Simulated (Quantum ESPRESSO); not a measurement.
## HfN (Fm-3m): pressure coefficients of the zone-centre modes

Aim: pressure coefficients and Grüneisen parameters of the optical modes of HfN (Fm-3m).

Calculated with Quantum ESPRESSO 7.5; DFT PBEsol, scalar-relativistic, plane waves, PseudoDojo norm-conserving pseudopotentials.

The database entry behind the starting cell differs from later determinations by our own check (about 0.3 % short), so it need not match the best structure at ambient conditions.

## (1) Set-up

It takes space group Fm-3m (No. 225, cubic). Conventional cell: a = 4.497 Å, b = 4.497 Å, c = 4.497 Å, α = 90.00°, β = 90.00°, γ = 90.00°. Hf has 6 N at 2.25 Å nearest. Nearest to N lie 6 Hf at 2.25 Å. Farther neighbours and most contacts between anions are not listed.

Coordinates:

```cif
data_structure
_symmetry_space_group_name_H-M 'P 1'
_symmetry_Int_Tables_number 1
_cell_length_a 3.1798
_cell_length_b 3.1798
_cell_length_c 3.1798
_cell_angle_alpha 60.000
_cell_angle_beta 60.000
_cell_angle_gamma 60.000
_cell_volume 22.73
loop_
_atom_site_label
_atom_site_type_symbol
_atom_site_fract_x
_atom_site_fract_y
_atom_site_fract_z
_atom_site_occupancy
Hf1 Hf 0.00000 0.00000 0.00000 1
N2 N 0.50000 0.50000 0.50000 1
```

This is the cell after its relaxation at this level of theory, not the database cell from which that began.

## (2) Runs at several pressures

At each target pressure cell and atoms are relaxed, then the response at Γ is solved (no LO-TO term, no sum rule). Modes are followed by their symmetry labels, the optical ones numbered from below. Cutoff 92 Ry, k mesh 16×16×16, smeared occupations. The relaxations use a cutoff a fifth higher.

From the response at 20 GPa:

The log of the run:

```text
[banners, grids, parts of the stress and lines that vanish by symmetry left out]
Program PHONON v.7.5
     Reading xml data from directory:

[...]
Exchange-correlation= PBESOL
                           (   1   4  10   8   0   0   0)
[...]
kinetic-energy cut-off    =      92.0000  Ry
     charge density cut-off    =     368.0000  Ry
     convergence threshold     =      1.0E-18
[...]
Exchange-correlation= PBESOL
                           (   1   4  10   8   0   0   0)
[...]
q = (   0.0000000   0.0000000   0.0000000 )
     49 Sym.Ops. (with q -> -q+G )
     G cutoff =  646.2636  (  17153 G-vectors)     FFT grid: ( 36, 36, 36)
     number of k points=   145  Marzari-Vanderbilt smearing, width (Ry)=  0.0200
[...]
Mode symmetry, O_h (m-3m)  point group:
[...]
Representation #   1 modes #   1   2   3
[...]
End of self-consistent calculation
     Convergence has been achieved
     Representation #   2 modes #   4   5   6
[...]
End of self-consistent calculation
     Convergence has been achieved
[...]
q = (    0.000000000   0.000000000   0.000000000 )
[...]
freq (    1) =      -0.241299 [THz] =      -8.048874 [cm-1]
     freq (    2) =      -0.241299 [THz] =      -8.048874 [cm-1]
     freq (    3) =      -0.241299 [THz] =      -8.048874 [cm-1]
     freq (    4) =      16.882731 [THz] =     563.147295 [cm-1]
     freq (    5) =      16.882731 [THz] =     563.147295 [cm-1]
     freq (    6) =      16.882731 [THz] =     563.147295 [cm-1]
[...]
Mode symmetry, O_h (m-3m)  point group:
     freq (   1-   3) =         -8.0  [cm-1]   --> T_1u G_15  G_4- I
     freq (   4-   6) =        563.1  [cm-1]   --> T_1u G_15  G_4- I

   JOB DONE.
```

The run near 16.0 GPa is held back.

| pressure (GPa) | volume (Å³/atom) | T1u (cm⁻¹) |
| --- | --- | --- |
| -4.00 | 11.530 | 488.52 |
| -0.03 | 11.367 | 502.55 |
| 3.99 | 11.213 | 515.98 |
| 7.99 | 11.071 | 528.64 |
| 11.99 | 10.937 | 540.72 |
| 15.99 | 10.812 | ? |
| 19.99 | 10.693 | 563.15 |

## (3) The fit

With u = ln(V/V₀), counted from the first relaxed cell, a cubic through P(u) has the slope −B at u = 0, which gives B = 287 GPa. Polynomials ln ω = ln ω₀ − γ u + c u² + d u³ through the other rows give γ, and the pressure coefficient is dω/dP = γ ω₀ / B. The held-back run has u = -0.0501.

| mode | ω₀ (cm⁻¹) | γ | c | d | dω/dP (cm⁻¹/GPa) | secant from -4 to 4 GPa | predicted at 16.0 GPa |
| --- | --- | --- | --- | --- | --- | --- | --- |
| T1u | 502.5 | 1.962 | -1.61 | 0.2 | 3.43 | 3.43 | 552.2 |

## (4) The run that was held back

The log of the run:

```text
[banners, grids, parts of the stress and lines that vanish by symmetry left out]
[banner, memory and clock lines left out]
Program PHONON v.7.5

[...]
Exchange-correlation= PBESOL
                           (   1   4  10   8   0   0   0)
[...]
kinetic-energy cut-off    =      92.0000  Ry
     charge density cut-off    =     368.0000  Ry
     convergence threshold     =      1.0E-18
[...]
Exchange-correlation= PBESOL
                           (   1   4  10   8   0   0   0)
[...]
q = (   0.0000000   0.0000000   0.0000000 )
     49 Sym.Ops. (with q -> -q+G )
     G cutoff =  651.0367  (  17453 G-vectors)     FFT grid: ( 40, 40, 40)
     number of k points=   145  Marzari-Vanderbilt smearing, width (Ry)=  0.0200
[...]
Mode symmetry, O_h (m-3m)  point group:
[...]
Representation #   1 modes #   1   2   3
[...]
End of self-consistent calculation
     Convergence has been achieved
     Representation #   2 modes #   4   5   6
[...]
End of self-consistent calculation
     Convergence has been achieved
[...]
q = (    0.000000000   0.000000000   0.000000000 )
[...]
freq (    1) =      -0.207953 [THz] =      -6.936554 [cm-1]
     freq (    2) =      -0.207953 [THz] =      -6.936554 [cm-1]
     freq (    3) =      -0.207953 [THz] =      -6.936554 [cm-1]
     freq (    4) =      16.556292 [THz] =     552.258445 [cm-1]
     freq (    5) =      16.556292 [THz] =     552.258445 [cm-1]
     freq (    6) =      16.556292 [THz] =     552.258445 [cm-1]
[...]
Mode symmetry, O_h (m-3m)  point group:
     freq (   1-   3) =         -6.9  [cm-1]   --> T_1u G_15  G_4- I
     freq (   4-   6) =        552.3  [cm-1]   --> T_1u G_15  G_4- I
```

It gives 552.26 (T1u) cm⁻¹; the miss is 0.07 cm⁻¹.

## (5) What came out

```yaml
pressure_coefficient_of_t1u: 3.43 cm⁻¹/GPa
bulk_modulus: 287 GPa
```

**Reading.** The T1u mode of HfN (Fm-3m) shifts by 3.4 cm⁻¹ a GPa at zero pressure. These are harmonic values at zero temperature for the structure held in this symmetry; a run at Γ can't show instabilities elsewhere in the zone, and a change of phase was not looked for.

Wall times in the study that this comes from, which may hold more runs than are used here (PBEsol, HfN, 2 atoms, k-mesh 16×16×16, cutoff 92 Ry), all on 8 MPI ranks of Arm Neoverse V1, shared host:

| program | run | runs | wall time |
| --- | --- | --- | --- |
| Quantum ESPRESSO's pw.x | SCF | 7 | 14 to 17 s each |
| Quantum ESPRESSO's ph.x | phonons by linear response | 7 | 2.1 to 2.7 min each |

Each time is that of one step. Some steps read the files of earlier runs, which need not all be listed here.

[Host names and launcher messages were left out of these logs when they were recorded.]

[Logs are printed without paths, hosts, clocks, repeated set-up lines and the standing remarks that a program may print on its own settings, such as how far it seeks lower states.]

[Hosts, paths, dates, database ids (printed as entryN), source tags and the programs' standing remarks are cut or masked in the printed files.]
